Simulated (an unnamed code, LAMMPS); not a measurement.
# Charge trapping in glassy 75Sc2O3-25SiO2 (mol %) (72 atoms)

Aim: add and remove one electron in glassy 75Sc2O3-25SiO2 (mol %) (72 atoms), with atoms held and relaxed, and read trapping energy and localisation.

Program: the unnamed code. Level of theory: Kohn-Sham DFT, PBE, PAW (set soft_1), plane waves. Results are calculated unless marked as measured.

### Step 1. Starting point

The cell holds 72 atoms: 24 Sc, 4 Si and 44 O. Its edges and angles: a = 9.736 Å, b = 9.736 Å, c = 9.736 Å, α = 90.0°, β = 90.0°, γ = 90.0°. 72 atoms (24 Sc, 4 Si, 44 O) placed at random at 3.36 g/cm³, melted at 4000 K for 10 ps at fixed volume with the Morse and Coulomb pair potential with partial charges (Pedone, Malavasi, Menziani, Cormack and Segre, J. Phys. Chem. B 110, 11780 (2006)). Quenched from 4000 K to 300 K at 5 K/ps and fixed volume, held 10 ps at zero pressure.

What the set-up can't give: The quench rate of 5 K/ps is orders of magnitude faster than experiment, which tends to freeze in extra defects. The network of bonds at the start is that of the classical potential that made the cell, and needn't be the one that DFT or experiment would give. Only the Γ point is sampled, in a cell whose shortest periodic width is 10 Å.

### Step 2. Single point at the start

The forces at the start show how far the geometry lies from a minimum of this functional.

Contents of input.yaml:

```yaml
crystal:
  lattice:
    - [9.73579, 0.0, 0.0]
    - [0.0, 9.73579, 0.0]
    - [0.0, 0.0, 9.73579]
  atoms:
    - { symbol: Sc, position: [0.27496, 0.62585, 0.14846] }
    - { symbol: Sc, position: [0.83903, 0.95867, 0.98219] }
    - { symbol: Sc, position: [0.83659, 0.67037, 0.439] }
    - { symbol: Sc, position: [0.04166, 0.19325, 0.04556] }
    - { symbol: Sc, position: [0.66018, 0.38847, 0.38886] }
    - { symbol: Sc, position: [0.32683, 0.97424, 0.16499] }
    - { symbol: Sc, position: [0.99993, 0.62819, 0.97739] }
    - { symbol: Sc, position: [0.6355, 0.13733, 0.1685] }
    - { symbol: Sc, position: [0.19015, 0.54004, 0.51898] }
    - { symbol: Sc, position: [0.6215, 0.72786, 0.09917] }
    - { symbol: Sc, position: [0.35345, 0.12676, 0.85265] }
    - { symbol: Sc, position: [0.50935, 0.40377, 0.99354] }
    - { symbol: Sc, position: [0.46539, 0.39218, 0.65773] }
    - { symbol: Sc, position: [0.84731, 0.04294, 0.46785] }
    - { symbol: Sc, position: [0.8254, 0.44217, 0.71323] }
    - { symbol: Sc, position: [0.31571, 0.29649, 0.28681] }
    - { symbol: Sc, position: [0.17149, 0.44572, 0.82287] }
    - { symbol: Sc, position: [0.21327, 0.90244, 0.51419] }
    - { symbol: Sc, position: [0.82129, 0.38701, 0.0498] }
    - { symbol: Sc, position: [0.06657, 0.17303, 0.63991] }
    - { symbol: Sc, position: [0.6843, 0.17857, 0.82634] }
    - { symbol: Sc, position: [0.36297, 0.72149, 0.81876] }
    - { symbol: Sc, position: [0.00045, 0.78042, 0.69451] }
    - { symbol: Sc, position: [0.49566, 0.10332, 0.4898] }
    - { symbol: Si, position: [0.98684, 0.33788, 0.35242] }
    - { symbol: Si, position: [0.67298, 0.86921, 0.68108] }
    - { symbol: Si, position: [0.46255, 0.73255, 0.36955] }
    - { symbol: Si, position: [0.02596, 0.87327, 0.23898] }
    - { symbol: O, position: [0.87475, 0.46364, 0.39932] }
    - { symbol: O, position: [0.35493, 0.34348, 0.8447] }
    - { symbol: O, position: [0.46079, 0.32508, 0.44519] }
    - { symbol: O, position: [0.93193, 0.29972, 0.20633] }
    - { symbol: O, position: [0.6529, 0.36682, 0.17184] }
    - { symbol: O, position: [0.8067, 0.60478, 0.07014] }
    - { symbol: O, position: [0.16595, 0.91048, 0.30475] }
    - { symbol: O, position: [0.1188, 0.37214, 0.63286] }
    - { symbol: O, position: [0.27234, 0.10566, 0.54244] }
    - { symbol: O, position: [0.96661, 0.81906, 0.89907] }
    - { symbol: O, position: [0.33783, 0.93692, 0.9622] }
    - { symbol: O, position: [0.69664, 0.38895, 0.88014] }
    - { symbol: O, position: [0.82223, 0.17377, 0.99524] }
    - { symbol: O, position: [0.4256, 0.85652, 0.45406] }
    - { symbol: O, position: [0.71317, 0.17947, 0.37578] }
    - { symbol: O, position: [0.61764, 0.67169, 0.34933] }
    - { symbol: O, position: [0.04404, 0.68438, 0.49823] }
    - { symbol: O, position: [0.7905, 0.75296, 0.64311] }
    - { symbol: O, position: [0.01979, 0.41366, 0.9816] }
    - { symbol: O, position: [0.98274, 0.97895, 0.12984] }
    - { symbol: O, position: [0.20872, 0.80832, 0.69542] }
    - { symbol: O, position: [0.67929, 0.92562, 0.11474] }
    - { symbol: O, position: [0.21792, 0.61851, 0.94376] }
    - { symbol: O, position: [0.72062, 0.96996, 0.81417] }
    - { symbol: O, position: [0.52123, 0.17361, 0.70103] }
    - { symbol: O, position: [0.53539, 0.8062, 0.72567] }
    - { symbol: O, position: [0.52858, 0.17653, 0.98937] }
    - { symbol: O, position: [0.84691, 0.23259, 0.69671] }
    - { symbol: O, position: [0.34365, 0.61654, 0.38889] }
    - { symbol: O, position: [0.35882, 0.44251, 0.14362] }
    - { symbol: O, position: [0.9784, 0.5799, 0.76912] }
    - { symbol: O, position: [0.89737, 0.8677, 0.35233] }
    - { symbol: O, position: [0.33282, 0.55084, 0.67202] }
    - { symbol: O, position: [0.67216, 0.96942, 0.55274] }
    - { symbol: O, position: [0.21948, 0.15777, 0.15481] }
    - { symbol: O, position: [0.65634, 0.46208, 0.59047] }
    - { symbol: O, position: [0.12659, 0.15255, 0.84377] }
    - { symbol: O, position: [0.13728, 0.39558, 0.34391] }
    - { symbol: O, position: [0.99685, 0.20101, 0.44134] }
    - { symbol: O, position: [0.0034, 0.97709, 0.59336] }
    - { symbol: O, position: [0.42378, 0.78049, 0.20541] }
    - { symbol: O, position: [0.0648, 0.71641, 0.16783] }
    - { symbol: O, position: [0.50324, 0.6144, 0.96637] }
    - { symbol: O, position: [0.46295, 0.10095, 0.27611] }
kpoints:
  mp_grid: { grid: [1, 1, 1] }
hamiltonian:
  xc: pbe
  pseudopotentials: { kind: paw, paw: { folder: soft_1 } }
scf:
  occupations: { method: fixed }
output:
  forces: true
```

Launch:

```console
dft run input.yaml --threads 4 --pin off --max-ram 8192MiB --backend cpu --events-out ev --progress --plain --runs-dir out
```

Numbers of over 12 decimals in the logs are rounded to 6 here.

The program printed:

```text
[...]
Pseudopotentials: kind: paw
Pseudopotential: Sc, paw, valence charge 11, recommended cutoff 420 eV (normal), soft_1/Sc.paw
Pseudopotential: Si, paw, valence charge 4, recommended cutoff 420 eV (normal), soft_1/Si.paw
Pseudopotential: O, paw, valence charge 6, recommended cutoff 420 eV (normal), soft_1/O.paw
[... 5 lines on functional and potentials left out ...]
Crystal: 72 atoms, lattice volume = 922.813 Å³
Basis set: ecut = 420 eV, 17941 PW (Γ), exchange–correlation on 144×144×144 points (8 copies of the dense FFT grid, shifted against one another)
Bands: 344, of which v1, the nominal top of the filled ones, is band 272 counted from 1 (271 counted from 0)
Symmetry: 1 space group operations
Space group: P1 (ITA 1), of the structure as read, at distance tolerance 9.7e-5 Å
k-points: 1
[... 7 lines on functional and potentials left out ...]
Initial density: superposition of atomic densities (chi_scale 0.1, normalization cell, long waves kept (reshape's long-wave potential 0.67 eV rms))
Initial wavefunctions: pseudopotential atomic-orbital guess
[...]
SCF iter   1: F=—  HF=-78909.813474 eV  |F-HF|=—  |Δ(HF+E_count)|=         —  Δρ=6.12e-2  dr2=7.36e1  ethr=3.10e-3  ⟨swp⟩=4.0  Hψ=1051  notcnv=0  defer=65
preconditioner: auto → Resta (q_TF=auto, 2.498 Å⁻¹)  ε∞=6.6  [insulator: Δε(μ)=0.636 eV  Ē_g=9.728 eV  n_scr=250 (ndim 8)  ℏωp=22.9 eV  f_vac=0.003  ε∞_Penn≈6.6]
[...]
SCF iter  14: F=—  HF=-78893.287422 eV  |F-HF|=—  |Δ(HF+E_count)|=   1.36e-7  Δρ=3.27e-6  dr2=1.26e-7  ethr=1.87e-10  ⟨swp⟩=2.0  Hψ=429  notcnv=0  defer=68
SCF iter  15: F=-78893.287422 eV  HF=-78893.287422 eV  |F-HF|=2.04e-8  |Δ(HF+E_count)|=   6.50e-8  Δρ=2.43e-6  dr2=5.61e-8  ethr=1.84e-11  ⟨swp⟩=4.0  Hψ=992  notcnv=0
SCF 1 converged in 15 iterations: F = -78893.287422 eV  dr2 = 5.61e-8
[...]
SCF converged after 15 iterations
Free energy (F): -78893.287422 eV
Harris-Foulkes:  -78893.287422 eV  (|F-HF|=2.04e-8)
Internal energy: -78893.287422 eV  (E = F + TS)
E sigma→0 (E₀):  -78893.287422 eV
Fermi energy:    6.925122 eV
--- Per-component energies (eV) ---
[...]
Σ components = -78893.287422   (vs F -78893.287422, Δ=0.00e0)
--- Forces (eV/Å), atoms counted from 1 ---
  atom   1  Sc     0.15876180     0.07332358     0.11892678
  atom   2  Sc     0.30803648    -1.13263512    -0.27047375
  atom   3  Sc     0.63986126     1.27976306     0.05111518
  atom   4  Sc     1.46854112    -0.53315275    -0.07776766
[...]
atom  72  O     -0.59497558     0.11084407    -0.13882753
  max |Σ_I F_I| component: 3.83e-5 eV/Å
```

Wall time 11 s (4 threads of Arm Neoverse V2, shared host); peak memory 1.2 GiB.

The r.m.s. force at the start is 1.0 eV/Å.

### Step 3. Relaxation

The atoms are relaxed in the fixed cell, aiming at the force tolerance of the input.

Contents of input.yaml:

```yaml
crystal:
  lattice:
    - [9.73579, 0.0, 0.0]
    - [0.0, 9.73579, 0.0]
    - [0.0, 0.0, 9.73579]
  atoms:
    [... the 72 atom lines of step 2 ...]
kpoints:
  mp_grid: { grid: [1, 1, 1] }
hamiltonian:
  xc: pbe
  pseudopotentials: { kind: paw, paw: { folder: soft_1 } }
scf:
  occupations: { method: fixed }
output:
  forces: true
relax:
  f_tol: 0.05
  max_steps: 120
```

The program printed:

```text
[...]
Crystal: 72 atoms, lattice volume = 922.813 Å³
Basis set: ecut = 420 eV, 17941 PW (Γ), exchange–correlation on 144×144×144 points (8 copies of the dense FFT grid, shifted against one another)
Bands: 344, of which v1, the nominal top of the filled ones, is band 272 counted from 1 (271 counted from 0)
Symmetry: 1 space group operations
[...]
k-points: 1
[...]
SCF iter   1: F=—  HF=-78909.813474 eV  |F-HF|=—  |Δ(HF+E_count)|=         —  Δρ=6.12e-2  dr2=7.36e1  ethr=3.10e-3  ⟨swp⟩=4.0  Hψ=1051  notcnv=0  defer=65
[...]
SCF iter  10: F=—  HF=-78893.287393 eV  |F-HF|=—  |Δ(HF+E_count)|=   1.53e-4  Δρ=7.41e-5  dr2=5.71e-5  ethr=5.24e-8  ⟨swp⟩=3.0  Hψ=421  notcnv=0  defer=70
SCF iter  11: F=-78893.287416 eV  HF=-78893.287416 eV  |F-HF|=1.35e-7  |Δ(HF+E_count)|=   2.30e-5  Δρ=3.44e-5  dr2=1.27e-5  ethr=1.05e-8  ⟨swp⟩=4.0  Hψ=928  notcnv=0
SCF 1 converged in 11 iterations: F = -78893.287416 eV  dr2 = 1.27e-5
[...]
relax step   1: F+E_penalty+E_count = -78893.28741599 eV  Δ(F+E_penalty+E_count) = +0.000e0 eV  max|allowed force component| = 4.777e0 eV/Å  Δτ_max = 0.0000 Å  (11 SCF iters, dr2 threshold 6.25e-5 eV, accepted)
[...]
relax step   2: F+E_penalty+E_count = -78896.35303650 eV  Δ(F+E_penalty+E_count) = -3.066e0 eV  max|allowed force component| = 2.783e0 eV/Å  Δτ_max = 0.1986 Å  (7 SCF iters, dr2 threshold 1.00e-4 eV, accepted)
[...]
relax step   3: F+E_penalty+E_count = -78897.37798182 eV  Δ(F+E_penalty+E_count) = -1.025e0 eV  max|allowed force component| = 1.284e0 eV/Å  Δτ_max = 0.1645 Å  (7 SCF iters, dr2 threshold 1.00e-4 eV, accepted)
relax step   4: F+E_penalty+E_count = -78897.85630647 eV  Δ(F+E_penalty+E_count) = -4.783e-1 eV  max|allowed force component| = 4.882e-1 eV/Å  Δτ_max = 0.2000 Å  (7 SCF iters, dr2 threshold 1.00e-4 eV, accepted)
relax step   5: F+E_penalty+E_count = -78897.98169552 eV  Δ(F+E_penalty+E_count) = -1.254e-1 eV  max|allowed force component| = 3.800e-1 eV/Å  Δτ_max = 0.2000 Å  (7 SCF iters, dr2 threshold 3.45e-5 eV, accepted)
relax step   6: F+E_penalty+E_count = -78898.00556394 eV  Δ(F+E_penalty+E_count) = -2.387e-2 eV  max|allowed force component| = 2.883e-1 eV/Å  Δτ_max = 0.0949 Å  (7 SCF iters, dr2 threshold 2.09e-5 eV, accepted)
relax step   7: F+E_penalty+E_count = -78898.04212701 eV  Δ(F+E_penalty+E_count) = -3.656e-2 eV  max|allowed force component| = 3.531e-2 eV/Å  Δτ_max = 0.0713 Å  (6 SCF iters, dr2 threshold 4.79e-5 eV, accepted)
[...]
relax step   8: F+E_penalty+E_count = -78898.04213378 eV  Δ(F+E_penalty+E_count) = -6.774e-6 eV  max|allowed force component| = 3.514e-2 eV/Å  Δτ_max = 0.0000 Å  (5 SCF iters, accepted)
SCF converged after 5 iterations
Free energy (F): -78898.042134 eV
[...]
Internal energy: -78898.042134 eV  (E = F + TS)
E sigma→0 (E₀):  -78898.042134 eV
Fermi energy:    6.792445 eV
[...]
Σ components = -78898.042134   (vs F -78898.042134, Δ=0.00e0)
--- Forces (eV/Å), atoms counted from 1 ---
  atom   1  Sc     0.00222387    -0.02196859     0.01292900
  atom   2  Sc     0.01670509    -0.03488487     0.00216027
  atom   3  Sc     0.00100618    -0.00608168    -0.00047696
  atom   4  Sc     0.01057396    -0.00543919     0.01554517
[...]
atom  72  O      0.01490876    -0.00114389    -0.01369864
  max |Σ_I F_I| component: 1.59e-4 eV/Å
--- Relaxed structure (8 steps of the walk, 8 accepted, 0 SCFs on fresh bases) ---
  F+E_penalty+E_count = -78898.04213378 eV   max|allowed force component| = 3.514e-2 eV/Å
  atoms:
    - { symbol: Sc, position: [0.302066, 0.625239, 0.130706] }
    - { symbol: Sc, position: [0.840824, 0.949596, 0.984729] }
    - { symbol: Sc, position: [0.838071, 0.675168, 0.430001] }
    - { symbol: Sc, position: [0.043038, 0.197214, 0.045220] }
[...]
- { symbol: O, position: [0.449095, 0.104597, 0.264708] }
```

The job ended after 48 s (4 threads; peak memory 1.2 GiB; 3 min of CPU time).

The relaxation converged after 8 steps, 4.75 eV below its start, with a largest force component of 0.035 eV/Å.

(Continued in part 2 of 4.)

[Logs are printed without paths, hosts, clocks, repeated set-up lines and the standing remarks that a program may print on its own settings, such as how far it seeks lower states.]

[Hosts, paths, dates, database ids (printed as entryN), source tags and the programs' standing remarks are cut or masked in the printed files.]
